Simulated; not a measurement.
# In_i (4-fold void) (0) in a 54-atom cell of InP (F-43m)

Aim: the structure, spin and electronic states of In_i (4-fold void) in InP (F-43m) with charge 0. The model is a cell of 54 host atoms with 1 In put in.

Main program and level: unnamed code; plane-wave PAW DFT, r2SCAN and HSE06; relaxation and single points of a defect supercell.

Most raw output is cut from this account.

In doubt: the hybrid run may have settled on a false gap or state (step 4), so the values of those runs are not to be relied on.

### 1. Set-up

The cell holds 55 atoms: 28 In and 27 P. Its edges and angles: a = 12.532 Å, b = 12.532 Å, c = 12.532 Å, α = 60.0°, β = 60.0°, γ = 60.0°. It derives from InP (space group F-43m). Nearest the centre at fractional (0.250, 0.250, 0.917): In55 at 0.00 Å, In25 at 2.56 Å, In29 at 2.56 Å, In7 at 2.56 Å, In19 at 2.56 Å, P20 at 2.95 Å, P8 at 2.95 Å, P24 at 2.95 Å.

As a file:

```xyz
55
Lattice="0.0000 8.8613 8.8613 8.8613 0.0000 8.8613 8.8613 8.8613 0.0000" Properties=species:S:1:pos:R:3 pbc="T T T"
In    0.0000    0.0000    0.0000
P     1.4768    1.4768    1.4768
In    2.9537    2.9537    0.0000
P     4.4307    4.4307    1.4768
In    5.9076    5.9076    0.0000
P     7.3844    7.3844    1.4768
In    2.9537    0.0000    2.9537
P     4.4307    1.4768    4.4307
In    5.9075    2.9537    2.9537
P     7.3845    4.4307    4.4307
In    8.8613    5.9076    2.9537
P    10.3383    7.3844    4.4307
In    5.9076    0.0000    5.9076
P     7.3844    1.4768    7.3844
In    8.8613    2.9537    5.9076
P    10.3383    4.4307    7.3844
In   11.8152    5.9076    5.9076
P    13.2920    7.3844    7.3844
In    0.0000    2.9537    2.9537
P     1.4768    4.4307    4.4307
In    2.9537    5.9075    2.9537
P     4.4307    7.3845    4.4307
In    5.9076    8.8613    2.9537
P     7.3844   10.3383    4.4307
In    2.9537    2.9537    5.9075
P     4.4307    4.4307    7.3845
In    5.9075    5.9075    5.9075
P     7.3845    7.3845    7.3845
In    8.8613    8.8613    5.9075
P    10.3383   10.3383    7.3845
In    5.9076    2.9537    8.8613
P     7.3844    4.4307   10.3383
In    8.8613    5.9075    8.8613
P    10.3383    7.3845   10.3383
In   11.8152    8.8613    8.8613
P    13.2920   10.3383   10.3383
In    0.0000    5.9076    5.9076
P     1.4768    7.3844    7.3844
In    2.9537    8.8613    5.9076
P     4.4307   10.3383    7.3844
In    5.9076   11.8152    5.9076
P     7.3844   13.2920    7.3844
In    2.9537    5.9076    8.8613
P     4.4307    7.3844   10.3383
In    5.9075    8.8613    8.8613
P     7.3845   10.3383   10.3383
In    8.8613   11.8152    8.8613
P    10.3383   13.2920   10.3383
In    5.9076    5.9076   11.8152
P     7.3844    7.3844   13.2920
In    8.8613    8.8613   11.8152
P    10.3383   10.3383   13.2920
In   11.8152   11.8152   11.8152
P    13.2920   13.2920   13.2920
In   10.3383   10.3383    4.4307
```

Known beforehand: the electronic dielectric constant, 11.88, and the static one, 14.87, computed on the host (DFPT, PBEsol).

The cell's shortest repeat is 12.5 Å.

Spin is on, and the cell's moment is fixed at 1 μB.

### 2. Relaxing the atoms, r2SCAN

Random displacements of about 0.05 Å break the site symmetry at the start, so that the relaxation can reach a distorted minimum if there is one. Forces are taken on a 2×2×2 shifted mesh. The electron count is odd, so at least one spin is unpaired; this run locks the moment at 1 μB.

File q0_M1.relax/input.yaml:

```yaml
crystal:
  lattice:
    - [0.0, 2.95377733, 2.95377733]
    - [2.95377733, 0.0, 2.95377733]
    - [2.95377733, 2.95377733, 0.0]
  atoms:
    - { symbol: In, position: [0.0, 0.0, 0.0] }
    - { symbol: P, position: [0.25, 0.25, 0.25] }
  supercell: [3, 3, 3]
  defects: [{ interstitial: { symbol: In, position: [0.25, 0.25, 0.916667] } }]
basis:
  ecutwfc: 500
  xc_grid: 2
hamiltonian:
  xc: r2scan
  pseudopotentials: { kind: paw, paw: { folder: soft_1 } }
kpoints:
  mp_grid: { grid: [2, 2, 2], shift: [0.5, 0.5, 0.5] }
magnetization:
  spin_polarized: true
  initial_magnetization: 1
  spin_locking: { lock_magnetization: hard }
scf:
  occupations: { method: fixed }
  max_iter: 80
output:
  forces: true
  charged_corrections:
    epsilon: 11.88
    static_epsilon: 14.87
    defect_position: [0.25, 0.25, 0.916667]
relax:
  f_tol: 0.02
  max_steps: 60
  random_displacement: { amplitude: 0.05, seed: 5 }
checkpoint:
  write: "../q0_M1.relax.run"
  compress: false
  write_wavefunctions: true
  write_every: 100000
```

The run is started by

```console
$ dft run input.yaml --threads 32 --pin off --max-ram 84787MiB --backend cuda --events-out ev --progress --plain --runs-dir out --max-vram 78GiB
```

Wall time 21 s (1 × NVIDIA GB200 with 32 threads of Arm Neoverse V2, shared host); peak memory 6.1 GiB.

Relaxation path:

| step | energy less that of the first step (eV) | largest force component (eV/Å) |
| --- | --- | --- |
| 1 | 0.0000 | 2.1293 |
| 2 | -1.7584 | 0.3261 |
| 3 | -1.8772 | 0.0603 |
| 4 | -1.8823 | 0.0258 |
| 5 | -1.8836 | 0.0069 |

The atoms that moved most (Å, from the sites as typed, ahead of the random displacement, the mean shift of all atoms taken out):

| atom | dx | dy | dz | length |
| --- | --- | --- | --- | --- |
| In7 | 0.153 | -0.150 | -0.153 | 0.263 |
| In29 | -0.147 | -0.148 | 0.150 | 0.257 |
| In19 | -0.146 | 0.148 | -0.149 | 0.256 |
| In25 | 0.133 | 0.132 | 0.132 | 0.229 |
| P44 | 0.096 | -0.099 | -0.098 | 0.169 |
| P28 | -0.095 | -0.096 | 0.092 | 0.163 |
| P32 | -0.095 | 0.091 | -0.095 | 0.162 |
| P26 | 0.079 | 0.078 | 0.078 | 0.136 |

The largest force component ends at 0.0069 eV/Å, within the tolerance of 0.02 eV/Å. The energy fell by 1.88 eV, counted from the randomly displaced start.

Neighbours of In55 at the end:

| atom | distance (Å) |
| --- | --- |
| In25 | 2.806 |
| In19 | 2.810 |
| In29 | 2.810 |
| In7 | 2.812 |
| P12 | 2.977 |
| P2 | 2.980 |
| P24 | 2.982 |
| P8 | 3.003 |
| P30 | 3.007 |
| P20 | 3.008 |

### 3. Levels and charges at this geometry

This run also reports how far each state near the gap is spread, and the spin density at the nuclei.

File q0_M1.semi/input.yaml:

```yaml
crystal:
  checkpoint: "../q0_M1.relax.run"
  host: checkpoint
basis:
  ecutwfc: 500
  xc_grid: 2
hamiltonian:
  xc: r2scan
  pseudopotentials: { kind: paw, paw: { folder: soft_1 } }
kpoints:
  mp_grid: { grid: [2, 2, 2], shift: [0.5, 0.5, 0.5] }
magnetization:
  spin_polarized: true
  initial_magnetization: 1
  spin_locking: { lock_magnetization: hard }
scf:
  occupations: { method: fixed }
  max_iter: 80
output:
  forces: true
  charged_corrections:
    epsilon: 11.88
    static_epsilon: 14.87
    defect_position: [0.25, 0.25, 0.916667]
  eigenvalues: true
  eigenstates: { localisation: true }
  efg: {}
checkpoint:
  read: "../q0_M1.relax.run"
  write: "../q0_M1.semi.run"
  compress: false
  write_wavefunctions: false
  write_every: 100000
```

Wall time 7.3 s (1 × NVIDIA GB200 with 32 threads); peak memory 3.6 GiB.

States next to the filling edge at the first k-point, on the run's own zero (eigenstates.tsv). The participation number counts the atoms that a state is spread over, of 55; bands count from 0.

| spin | band | energy (eV) | occupation | participation | largest share on | share |
| --- | --- | --- | --- | --- | --- | --- |
| down | 243 | 6.036 | 1.00 | 36.9 | P22 | 0.04 |
| down | 244 | 6.236 | 1.00 | 41.3 | P12 | 0.03 |
| down | 245 | 6.237 | 1.00 | 41.3 | P24 | 0.03 |
| down | 246 | 6.693 | 1.00 | 39.2 | P18 | 0.04 |
| down | 247 | 6.693 | 1.00 | 39.2 | P42 | 0.04 |
| down | 248 | 7.202 | 1.00 | 11.6 | In55 | 0.26 |
| down | 249 | 8.409 | 0.00 | 39.5 | In7 | 0.05 |
| down | 250 | 8.528 | 0.00 | 49.9 | In25 | 0.04 |
| down | 251 | 8.767 | 0.00 | 45.5 | In25 | 0.04 |
| down | 252 | 8.969 | 0.00 | 33.7 | P24 | 0.05 |
| down | 253 | 8.970 | 0.00 | 33.8 | In7 | 0.07 |
| up | 244 | 6.221 | 1.00 | 41.3 | P46 | 0.03 |
| up | 245 | 6.221 | 1.00 | 41.3 | P34 | 0.03 |
| up | 246 | 6.678 | 1.00 | 39.1 | P42 | 0.04 |
| up | 247 | 6.679 | 1.00 | 39.1 | P4 | 0.03 |
| up | 248 | 7.154 | 1.00 | 11.8 | In55 | 0.25 |
| up | 249 | 8.360 | 1.00 | 36.6 | In7 | 0.06 |
| up | 250 | 8.491 | 0.00 | 49.0 | In25 | 0.05 |
| up | 251 | 8.729 | 0.00 | 43.4 | In25 | 0.04 |
| up | 252 | 8.918 | 0.00 | 31.9 | P24 | 0.06 |
| up | 253 | 8.919 | 0.00 | 32.0 | In7 | 0.07 |
| up | 254 | 8.978 | 0.00 | 44.0 | In51 | 0.07 |

The largest moments in the atoms' spheres: P8 0.03, P30 0.03, P20 0.03, P2 0.03, P12 0.03, P24 0.03 μB.

Isotropic hyperfine couplings from the contact spin densities (Fermi contact term with core polarisation, no dipolar part), the largest:

| atom | isotope | distance from the centre (Å) | contact spin density (e/Å³) | A (MHz) |
| --- | --- | --- | --- | --- |
| In7 | 115In | 2.82 | 5.15 | 752.5 |
| In29 | 115In | 2.81 | 5.08 | 741.1 |
| In19 | 115In | 2.82 | 5.07 | 740.5 |
| In25 | 115In | 2.79 | 4.45 | 649.6 |
| P8 | 31P | 3.00 | 1.23 | 329.7 |
| P30 | 31P | 2.99 | 1.22 | 326.9 |
| P20 | 31P | 3.00 | 1.21 | 325.4 |
| In3 | 115In | 4.91 | 2.19 | 320.1 |
| In17 | 115In | 4.90 | 2.19 | 320.1 |
| In41 | 115In | 4.90 | 2.18 | 318.4 |

### 4. Single point, HSE06

Exact exchange opens the gap and lessens the self-interaction that spreads bound carriers; this run is a single point, since a relaxation would cost many times more. This run also reports how far each state near the gap is spread, and the spin density at the nuclei.

q0_M1.hybm/input.yaml, as its differences from q0_M1.semi/input.yaml of step 3:

```diff
@@ -4,6 +4,6 @@
 basis:
-  ecutwfc: 500
+  ecutwfc: 420
   xc_grid: 2
 hamiltonian:
-  xc: r2scan
+  xc: hse06
   pseudopotentials: { kind: paw, paw: { folder: soft_1 } }
@@ -28,4 +28,3 @@
 checkpoint:
-  read: "../q0_M1.relax.run"
-  write: "../q0_M1.semi.run"
+  write: "../q0_M1.hybm.run"
   compress: false
```

Wall time 67 s (1 × NVIDIA GB200 with 32 threads); peak memory 6.1 GiB; 7 min of CPU time.

Under HSE06 at a 2×2×2 shifted mesh the largest force component on this structure is 0.02 eV/Å.

The largest moments in the atoms' spheres: P8 0.03, P30 0.02, P20 0.02, P2 0.02, P12 0.02, P24 0.02 μB.

Contact couplings A = (2/3) μ0 ge μB gN μN ρs / (2S h), for each element's most abundant magnetic isotope:

| atom | isotope | distance from the centre (Å) | contact spin density (e/Å³) | A (MHz) |
| --- | --- | --- | --- | --- |
| In7 | 115In | 2.82 | 4.94 | 721.9 |
| In29 | 115In | 2.81 | 4.86 | 709.8 |
| In19 | 115In | 2.82 | 4.86 | 709.3 |
| In25 | 115In | 2.79 | 4.35 | 635.5 |
| P8 | 31P | 3.00 | 1.31 | 350.7 |

From the caveats of place-levels on the HSE06 run of this state at a 2×2×2 shifted mesh, each cut to its opening words:

- charge 0 (1 μB): a band-filling correction moves a carrier to the host's band edge, which changes its energy by -0.803 eV
- charge 0 (1 μB): its alignment with the host at atomic sites is doubtful: the mean over the far sites moves by -0.0651 eV from their farther parts to their nearer, more than [...]
- charge 0 (1 μB): filled levels lie above empty ones at the fixed electron count
- charge 0 (1 μB): flagged: frontier gap under zero transfer term shift
- charge 0 (1 μB): flagged: stability check not made

### 5. Outcome

| Quantity | Value |
| --- | --- |
| charge | 0 |
| total moment | 1.00 μB, locked in the input |
| energy gained in the first finished relaxation of this state as set up | 1.88 eV, from the start as set up |
| largest displacement from the places given at the start (r2SCAN) | 0.26 Å |
| neighbours of In55 (r2SCAN) | In 2.81, In 2.81, In 2.81, In 2.81, P 2.98, P 2.98, P 2.98, P 3.00, P 3.01, P 3.01 Å |
| states at the filling edge (r2SCAN, 2×2×2 shifted mesh) | highest filled above lowest empty |
| largest moment in an atom's sphere (r2SCAN, 2×2×2 shifted mesh) | 0.03 μB on P8, 3.0 Å from the centre; 2 others come within a tenth of that |
| states at the filling edge (HSE06, 2×2×2 shifted mesh) | highest filled above lowest empty |
| largest moment in an atom's sphere (HSE06, 2×2×2 shifted mesh) | 0.03 μB on P8, 3.0 Å from the centre; 2 others come within a tenth of that |

At charge 0 the cell relaxes by 1.88 eV from its start (a figure that depends in part on that start) in its first finished relaxation; after the last one (r2SCAN) atoms stand up to 0.26 Å from the places given at the start. place-levels (HSE06) holds charge 0 at 1 μB, and puts (+1/0) at 1.36 eV (with band filling) above the valence top, with a gap of 1.34 eV. The energy fell by 1.884 eV from the randomly displaced start; against the sites as typed, In7 ends farthest off, by 0.26 Å, once the mean shift is taken out. Under r2SCAN at a 2×2×2 shifted mesh, the highest filled level lies above the lowest empty one, over k-points or spin channels, which fixed occupations don't describe. Under r2SCAN at a 2×2×2 shifted mesh, the place-levels run that reads this state adds a band-filling term of -0.79 eV, which it does where it finds carriers beyond a band edge of the host. Under r2SCAN the spin or a carrier reads as spread out; as far as it is, those hyperfine couplings shrink as the cell grows and aren't those of a centre alone. Under HSE06 at a 2×2×2 shifted mesh, the highest filled level lies above the lowest empty one, over k-points or spin channels, which fixed occupations don't describe. Under HSE06 at a 2×2×2 shifted mesh, the place-levels run that reads this state adds a band-filling term of -0.80 eV, which it does where it finds carriers beyond a band edge of the host. Under HSE06 the spin or a carrier reads as spread out; as far as it is, those hyperfine couplings shrink as the cell grows and aren't those of a centre alone. Keep in mind (r2SCAN results): r2SCAN makes the gap too small and tends to spread out bound carriers; spin–orbit coupling, which can matter with heavy atoms, is left out.

[Logs are printed without paths, hosts, clocks, repeated set-up lines and the standing remarks that a program may print on its own settings, such as how far it seeks lower states.]

[Hosts, paths, dates, database ids (printed as entryN), source tags and the programs' standing remarks are cut or masked in the printed files.]

[A defect's name tells the site on which it was built; relaxed atoms can leave that site.]

[For some hosts the program warned that the k-mesh of the response run may be too coarse for force constants and the static dielectric constant; such warnings are not shown here.]
